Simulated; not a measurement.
# BAs (F-43m): in-plane stress against strain, fitted and tested on a withheld row

System: BAs (F-43m), 1 B and 1 As in the cell. From the study “BAs (F-43m) under biaxial strain in the (111) plane”.

Method: DFT LDA, scalar-relativistic, plane waves, PAW; PAW set soft_1. Settings shared by all rows: cutoff 420 eV. The PAW files were made for PBE; the program adapts parts of them to the functional of the run, but their partial waves stay those of PBE, an approximation that was not tested in this session. Only the zone centre was solved, so an instability at another wavevector cannot show here.

Stress is positive in compression; energies are extrapolated to zero smearing, and E0 is that at rest; the axis is the normal of the plane; the edges not held and the atoms are relaxed in each cell.

Results; the value marked ? is withheld:

| strain (%) | in-plane stress (GPa) |
| --- | --- |
| -4 | 18.44 |
| -3 | 13.26 |
| -2 | 8.47 |
| -1 | 4.06 |
| 0 | ? |
| 1 | -3.70 |
| 2 | -7.09 |
| 3 | -10.17 |
| 4 | -12.95 |

**Question.** What in-plane stress should the row at strain = 0 % hold? Fit a suitable law to the other rows.

**Law.** Hooke's law makes the stress proportional to the strain at first, and higher-order elasticity bends the line, so a cubic is fitted; stress is positive in compression. In symbols, σ = c0 + c1 x + c2 x² + c3 x³, x in %, with in-plane stress in GPa.

**Fit.** Least squares on 8 rows gives c0 = 0.0071512, c1 = -3.8791, c2 = 0.17105 and c3 = -0.002803.

| strain (%) | computed | fit | computed − fit |
| --- | --- | --- | --- |
| -4 | 18.44 | 18.440 | 0.000 |
| -3 | 13.26 | 13.260 | 0.000 |
| -2 | 8.47 | 8.472 | -0.002 |
| -1 | 4.06 | 4.060 | 0.000 |
| 1 | -3.70 | -3.704 | 0.004 |
| 2 | -7.09 | -7.089 | -0.001 |
| 3 | -10.17 | -10.166 | -0.004 |
| 4 | -12.95 | -12.952 | 0.002 |

The slope at zero strain gives a biaxial modulus of −100 c1 = 388 GPa in the (111) plane.

**Prediction.** At strain = 0 % the law predicts 0.007 GPa. The computed value is 0.01 GPa, within one unit of its last digit of the prediction. The row lies between fitted rows, so this is an interpolation. The miss is of the size of the rounding of the printed values.

Measured cost of this study's runs, whether or not they are used above (LDA, BAs, 2 atoms, cutoff 420 eV), all on 4 threads of Intel Xeon at 2.50GHz (Skylake/Cascade Lake), shared host:

| run | k-mesh | runs | wall time |
| --- | --- | --- | --- |
| cell relaxation | 10×10×10 | 1 | 11 s |
| cell relaxation | 12×12×12 | 9 | 10 to 24 s each |
| DFPT phonons | 12×12×12 | 9 | 62 to 73 s each |

[Hosts, paths, dates, database ids (printed as entryN), source tags and the programs' standing remarks are cut or masked in the printed files.]
